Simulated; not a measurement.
**From PBEsol to G0W0: Te2Mo (layers cut from the bulk crystal)**

Aim: the quasiparticle gap of Te2Mo (layers cut from the bulk crystal), starting from PBEsol.

Program: an electronic-structure code. Level of theory: PBEsol, then G0W0 on it, plane waves, PAW. Results are calculated unless marked as measured.

Most raw output is cut from this account.

### Step 1. Starting point

The cell holds 3 atoms: 2 Te and 1 Mo. Its edges and angles: a = 3.518 Å, b = 3.518 Å, c = 34.400 Å, α = 90.0°, β = 90.0°, γ = 120.0°. It derives from Te2Mo. Vacuum lies along c.

The start is a generated structure, not a measured one. At the settings of the band run the largest force is still 0.09 eV/Å. Spin-orbit coupling is left out unless a step names it. The Coulomb interaction is cut off across the vacuum.

### Step 2. Relaxation

A relaxation at this level of theory: leftover forces would pass straight into the levels.

This step: DFT, PBEsol-D3(BJ), plane waves, PAW; PAW set soft_1.

Contents of input.yaml:

```yaml
crystal:
  lattice:
    - [3.5182, 0.0, 0.0]
    - [-1.7591, 3.0468505756, 0.0]
    - [0.0, 0.0, 34.4]
  atoms:
    - { symbol: Te, position: [0.33333333, 0.66666667, 0.4475989993] }
    - { symbol: Mo, position: [0.66666667, 0.33333333, 0.5] }
    - { symbol: Te, position: [0.33333333, 0.66666667, 0.5524010007] }
  periodic: [true, true, false]
kpoints:
  mp_grid: { grid: [9, 9, 1] }
hamiltonian:
  xc: pbesol
  dispersion: d3bj
  pseudopotentials: { kind: paw, paw: { folder: soft_1 }, xc_functional: pbe }
scf:
  occupations: { method: fermi_dirac, width: 0.02 }
relax:
  f_tol: 0.01
  max_steps: 100
  cell: {}
```

On the command line:

```bash
dft run input.yaml --threads 2 --pin off --max-ram 73728MiB --backend cuda --events-out ev --progress --plain --runs-dir out --devices 1 --max-vram 13GiB
```

Wall time 7.5 s (1 × NVIDIA H100 80GB HBM3 (shared by 6 runs) with 2 threads of AMD EPYC 7R13 (Zen 3), shared host); peak memory 1 GiB.

Relaxation path:

```csv
step,energy less that of the first step (eV),largest force component (eV/Å),volume (Å³)
1,0.0000,0.2175,368.75
2,-0.0195,0.5028,350.78
3,-0.0335,0.1782,350.51
4,-0.0368,0.0079,354.11
5,-0.0369,0.0010,353.43
6*,-0.0362,0.0012,353.43
```

Relaxation steps marked * repeat the geometry before them on a plane-wave basis chosen anew for their cell, so energy and pressure can jump there.

Forces are held to the 12 operations that the run works with; a distortion that breaks them can't arise in this run.

```csv
cell as run,before,after,change
a (Å),3.518,3.444,-2.1 %
b (Å),3.518,3.444,-2.1 %
```

The atoms that moved most (Å, along periodic axes as changes of fractional coordinates times the final cell, across vacuum about the mean position):

```csv
atom,dx,dy,dz,length
Te1,0.000,0.000,-0.013,0.013
Te3,0.000,0.000,0.013,0.013
```

The relaxed structure:

```cif
data_structure
_symmetry_space_group_name_H-M 'P 1'
_symmetry_Int_Tables_number 1
_cell_length_a 3.4444
_cell_length_b 3.4444
_cell_length_c 34.4000
_cell_angle_alpha 90.000
_cell_angle_beta 90.000
_cell_angle_gamma 120.000
_cell_volume 353.43
loop_
_atom_site_label
_atom_site_type_symbol
_atom_site_fract_x
_atom_site_fract_y
_atom_site_fract_z
_atom_site_occupancy
Te1 Te 0.33333 0.66667 0.44722 1
Mo2 Mo 0.66667 0.33333 0.50000 1
Te3 Te 0.33333 0.66667 0.55278 1
```

### Step 3. The PBEsol band structure

The cheap functional maps the bands first; the places of the edges decide which points the dearer methods must see.

This step: DFT, PBEsol, plane waves, PAW; PAW set soft_1.

The cell differs from the one that the last finished run ended in (c 34.400 → 30.500 Å).

Contents of input.yaml:

```yaml
crystal:
  lattice:
    - [3.4443672281, 0.0, 0.0]
    - [-1.722183614, 2.9829095195, 0.0]
    - [0.0, 0.0, 30.5]
  atoms:
    - { symbol: Te, position: [0.3333333333, 0.6666666667, 0.4404721639] }
    - { symbol: Mo, position: [0.6666666667, 0.3333333333, 0.5] }
    - { symbol: Te, position: [0.3333333333, 0.6666666667, 0.5595278361] }
  periodic: [true, true, false]
kpoints:
  mp_grid: { grid: [6, 6, 1] }
  band_path:
    path:
      - [0, 0, 0]
      - [0.5, 0, 0]
      - [0.3333333333333, 0.3333333333333, 0]
      - [0, 0, 0]
    npoints: 10
hamiltonian:
  xc: pbesol
  pseudopotentials: { kind: paw, paw: { folder: soft_1 }, xc_functional: pbe }
scf:
  occupations: { method: fermi_dirac, width: 0.02 }
  n_extra_bands: 5
output:
  eigenvalues: true
  forces: true
  stress: true
  write_density: true
  write_potential: true
  elf: true
  volumetric_format: npy
```

Run time: 7.8 s. Hardware: 1 × NVIDIA H100 80GB HBM3 (shared by 6 runs) with 2 threads; peak memory 1 GiB.

Numbers from this step:

* filled bands: 23
* gap: 1.209 eV
* valence top at: K
* conduction bottom at: k = (0.200, 0.200, 0.000)
* least direct gap: 1.319 eV
* cell height: 30.50 Å
* thickness between outer atoms: 3.631 Å
* ionisation potential (top face): 4.884 eV
* electron affinity (top face): 3.675 eV

The gap is indirect, with the least direct gap 0.11 eV higher.

The electronic bands at the labelled points (eV, zero at the top of the highest nominally filled band):

```csv
point,band 20,band 21,band 22,band 23,band 24,band 25,band 26,band 27
Γ,-1.57,-0.76,-0.76,-0.71,3.43,3.43,3.73,3.73
halfway,-1.63,-1.26,-0.92,-0.86,1.50,2.37,2.39,3.80
M,-2.29,-1.81,-0.83,-0.08,1.65,1.89,3.41,3.89
halfway,-2.80,-2.15,-1.76,-0.17,1.59,2.24,2.43,3.90
K,-3.18,-2.94,-1.85,0.00,1.32,1.77,2.78,4.42
halfway,-2.58,-1.52,-0.85,-0.53,1.27,2.00,2.08,3.61
Γ,-1.57,-0.76,-0.76,-0.71,3.43,3.43,3.73,3.73
```

ELF in the ca plane at fractional y = 0.667, with atoms of Te within 0.2 Å of it. It is the smooth field of the valence electrons, not physical close to the nuclei.

Values, 5 rows by 16 columns, each cell a mean:
```
0.00 0.00 0.00 0.00 0.00 0.05 0.21 0.34 0.21 0.21 0.33 0.24 0.07 0.01 0.00 0.00
0.00 0.00 0.00 0.00 0.03 0.25 0.51 0.48 0.30 0.26 0.48 0.51 0.32 0.04 0.00 0.00
0.00 0.00 0.00 0.01 0.16 0.70 0.56 0.22 0.40 0.36 0.26 0.45 0.76 0.24 0.01 0.00
0.00 0.00 0.00 0.01 0.21 0.76 0.49 0.12 0.37 0.35 0.16 0.36 0.80 0.30 0.02 0.00
0.00 0.00 0.00 0.00 0.07 0.47 0.63 0.45 0.38 0.32 0.47 0.58 0.55 0.11 0.00 0.00
```
Columns run along c (16.0 Å, from fractional 0.21 to 0.73 of the cell), rows up along a (3.4 Å). Atoms in or near the plane, at fractional coordinates: Te at (0.44, 0.33), Te at (0.56, 0.33).

Electrostatic potential energy in the ca plane at fractional y = 0.667, with atoms of Te within 0.2 Å of it. With pseudopotentials it is smooth inside the atoms' cores, unlike the true potential.

Values in eV, 5 rows by 16 columns, each cell a mean:
```
  0   0   0   0   0   0  -2  -4 -10 -12  -4  -3  -1   0   0   0
  0   0   0   0   0  -1  -6 -12  -8  -9 -11  -8  -1   0   0   0
  0   0   0   0   0  -1 -21 -24 -11  -7 -25 -24  -2   0   0   0
  0   0   0   0   0  -1 -22 -14 -13  -8 -19 -22  -3   0   0   0
  0   0   0   0   0  -1 -13 -24  -8  -7 -21 -16  -1   0   0   0
```
Columns run along c (16.0 Å, from fractional 0.21 to 0.73 of the cell; values clipped at the 3rd and 97th percentile), rows up along a (3.4 Å). Atoms in or near the plane, at fractional coordinates: Te at (0.44, 0.33), Te at (0.56, 0.33).

### Step 4. G0W0 on the 6×6×1 mesh

Now the one-shot GW correction: screening in the RPA, then the self-energy of the levels asked for. This step takes PAW set soft_1 files.

This step: G0W0 on PBEsol, plane waves, PAW; PAW set soft_1.

input.yaml, the sections that differ from step 3:

```yaml
kpoints:
  mp_grid: { grid: [6, 6, 1] }
scf:
  occupations: { method: fixed }
  convergence: { dr2_threshold: 1.0e-10 }
gw:
  n_empty_bands: 416
  ecut_chi: 70.0
  qp_bands: [v2, c2]
  qp_kpoints: band_edges
  screening: { model: contour_deformation }
# crystal, hamiltonian: as in step 3
# output: removed
```

Wall time 17 s (1 × NVIDIA H100 80GB HBM3 (shared by 6 runs) with 2 threads); peak memory 1.7 GiB.

This step gave:

| Item | Value |
| --- | --- |
| bands summed | 439 |
| plane waves in the screening matrix | 431 |
| q-points in the mesh | 36 |
| G0W0 gap on the mesh | 1.682 eV |
| k of the valence top | 0.3333, 0.3333, 0 |
| k of the conduction bottom | 0.1667, 0.1667, 0 |
| starting gap on the mesh | 1.271 eV |
| Z at the valence top | 0.6991 |
| Z at the conduction bottom | 0.7148 |
| least direct G0W0 gap on the computed points | 1.877 eV |

The gap on the mesh goes from 1.27 eV to 1.68 eV, a correction of +0.41 eV. Between the two edge states, bare exchange in place of the xc potential would open the gap by 4.18 eV, and correlation takes back 3.77 eV. The start differs from the 1.21 eV found before because this mesh misses an edge.

Limits: finite bands, cutoff and mesh; coarse mesh for a sheet; no spin-orbit coupling. v1 is the top filled band, c1 the lowest empty one. Levels before and after the correction, in eV, zero at the valence-band top of each column:

```csv
,conduction bottom,valence top
Kohn-Sham,1.27,0.00
G0W0,1.68,0.00
```

```csv
,level,occupation,energy (eV)
Kohn-Sham,(0.167 0.167 0) v2,2,-0.846
Kohn-Sham,(0.167 0.167 0) v1,2,-0.527
Kohn-Sham,(0.167 0.167 0) c1,0,1.271
Kohn-Sham,(0.167 0.167 0) c2,0,2.005
Kohn-Sham,(0.333 0.333 0) v2,2,-1.851
Kohn-Sham,(0.333 0.333 0) v1,2,0.000
Kohn-Sham,(0.333 0.333 0) c1,0,1.319
Kohn-Sham,(0.333 0.333 0) c2,0,1.774
G0W0,(0.167 0.167 0) v2,2,-1.247
G0W0,(0.167 0.167 0) v1,2,-0.563
G0W0,(0.167 0.167 0) c1,0,1.682
G0W0,(0.167 0.167 0) c2,0,2.480
G0W0,(0.333 0.333 0) v2,2,-2.134
G0W0,(0.333 0.333 0) v1,2,0.000
G0W0,(0.333 0.333 0) c1,0,1.877
G0W0,(0.333 0.333 0) c2,0,2.264
```

How the two edges are built up, in eV (the quasiparticle level is the starting level plus Σx plus Σc less Vxc):

```csv
run,edge,start,Σx,Σc,Vxc,Z,QP
G0W0,valence top,-4.88,-18.15,0.36,-17.93,0.70,-4.74
G0W0,conduction bottom,-3.61,-12.81,-3.40,-16.77,0.71,-3.05
```

The mesh misses an edge: the PBEsol gap is 1.27 eV on it and 1.21 eV over path and its own mesh together. Taking the shift of +0.41 eV as rigid gives 1.62 eV for the zone.

### Step 5. Spin-orbit coupling

The many-body steps leave out spin-orbit coupling, so its effect is taken from a two-component run, with twice the bands.

This step: DFT, PBEsol with spin-orbit coupling, plane waves, PAW; PAW set soft_1.

Contents of input.yaml:

```yaml
crystal:
  lattice:
    - [3.4443672281, 0.0, 0.0]
    - [-1.722183614, 2.9829095195, 0.0]
    - [0.0, 0.0, 30.5]
  atoms:
    - { symbol: Te, position: [0.3333333333, 0.6666666667, 0.4404721639] }
    - { symbol: Mo, position: [0.6666666667, 0.3333333333, 0.5] }
    - { symbol: Te, position: [0.3333333333, 0.6666666667, 0.5595278361] }
  periodic: [true, true, false]
kpoints:
  mp_grid: { grid: [6, 6, 1] }
  band_path:
    path:
      - [0.0, 0.0, 0.0]
      - [0.5, 0.0, 0.0]
      - [0.3333333333, 0.3333333333, 0.0]
      - [0.2, 0.2, 0.0]
    npoints: 1
hamiltonian:
  xc: pbesol
  pseudopotentials: { kind: paw_fr, paw: { folder: soft_1 }, xc_functional: pbe }
scf:
  occupations: { method: fermi_dirac, width: 0.02 }
  n_extra_bands: 10
magnetization:
  noncollinear: true
  spin_orbit: true
output:
  eigenvalues: true
  forces: true
  stress: true
  write_density: true
  write_potential: true
  elf: true
  volumetric_format: npy
```

It took 6.5 s on 1 × NVIDIA H100 80GB HBM3 (shared by 6 runs) with 2 threads; peak memory 1.2 GiB; 5.2 s of CPU time.

Numbers from this step:

```yaml
gap: 1.092 eV
valence_top_at: K
conduction_bottom_at: k = (0.200, 0.200, 0.000)
least_direct_gap: 1.183 eV
cell_height: 30.50 Å
thickness_between_outer_atoms: 3.631 Å
ionisation_potential_top_face: 4.756 eV
electron_affinity_top_face: 3.663 eV
```

The gap stands −0.12 eV against PBEsol.

With spin-orbit coupling the PBEsol gap goes from 1.209 eV to 1.092 eV, a change of −0.117 eV, read at the same corners and edge points and on the mesh. Added to the G0W0 gap, 1.619 eV (1.682 eV on the mesh, less 0.062 eV for edges off it), it gives 1.503 eV.

### Step 6. Summary of results

| Item | Value |
| --- | --- |
| PBEsol gap | 1.21 eV, indirect |
| G0W0 gap on the mesh | 1.68 eV, from k = (0.333, 0.333, 0.000) to k = (0.167, 0.167, 0.000) |
| G0W0 gap over the zone (rigid shift) | 1.62 eV |
| with the spin-orbit change | 1.50 eV |
| GW settings | 6×6×1 mesh, 416 empty bands, screening to 70 eV, PAW set soft_1 files |
| known limits | not at the basis limit; coarse mesh for a sheet |

**Reading.** The correction moves the gap on the mesh from 1.27 eV to 1.68 eV (+0.41 eV): the valence edge shifts by +0.15 eV and the conduction edge by +0.56 eV on the run's own scale; in a sheet such absolute shifts are far from their band limit. Z is 0.70 and 0.71 at the edges. The GW step took 17 s, about 2.2 times the 7.8 s of the PBEsol step. The run is at finite bands, cutoff and mesh; with a second rung (189 bands and 38 eV gave 1.65 eV, 439 bands and 70 eV 1.68 eV), a line in one over the bands estimates the limit at 1.70 eV on this mesh. The mesh in the plane is coarse for a sheet; gap and any exciton binding can still move on denser ones.

[Paths, hosts, dates, memory and timing lines, banners, echoed tables and standing remarks are left out of the program output.]

[Logs are printed without paths, hosts, clocks, repeated set-up lines and the standing remarks that a program may print on its own settings, such as how far it seeks lower states.]

[Runs of the session that timed out or met a known fault of the program may be left out.]

[Cells called generated may have been cut or substituted from an entry of the Crystallography Open Database or the Materials Project.]

[Hosts, paths, dates, database ids (printed as entryN), source tags and the programs' standing remarks are cut or masked in the printed files.]
